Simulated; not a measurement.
Entries from a set of simulations; values are calculated unless marked as measured.

```xyz
2
Lattice="0.000 2.416 2.416 2.416 0.000 2.416 2.416 2.416 0.000" Properties=species:S:1:pos:R:3 pbc="T T T" subject="NaH (Fm-3m): relaxing the cell for a phonon run" method="DFT PBE, scalar-relativistic, plane waves, PAW; PAW set soft_1" program="unnamed code" settings_of_one_run="cutoff 420 eV, 8×8×8 k-mesh, fixed occupations, PAW set soft 1" cost="3 runs, 2.7 s in all on 4 threads of Arm Neoverse V1, shared host (the runs of this entry)" space_group_after_relaxation_within_0p01_a="Fm-3m" lattice_constant_a="4.832 Å" lattice_constant_b="4.832 Å" lattice_constant_c="4.832 Å" volume_per_atom="14.1 Å³" gap_on_the_k_mesh="3.76 eV"
Na    0.000    0.000    0.000
H     2.416    2.416    2.416
```

[Logs are printed without paths, hosts, clocks, repeated set-up lines and the standing remarks that a program may print on its own settings, such as how far it seeks lower states.]

[Hosts, paths, dates, database ids (printed as entryN), source tags and the programs' standing remarks are cut or masked in the printed files.]
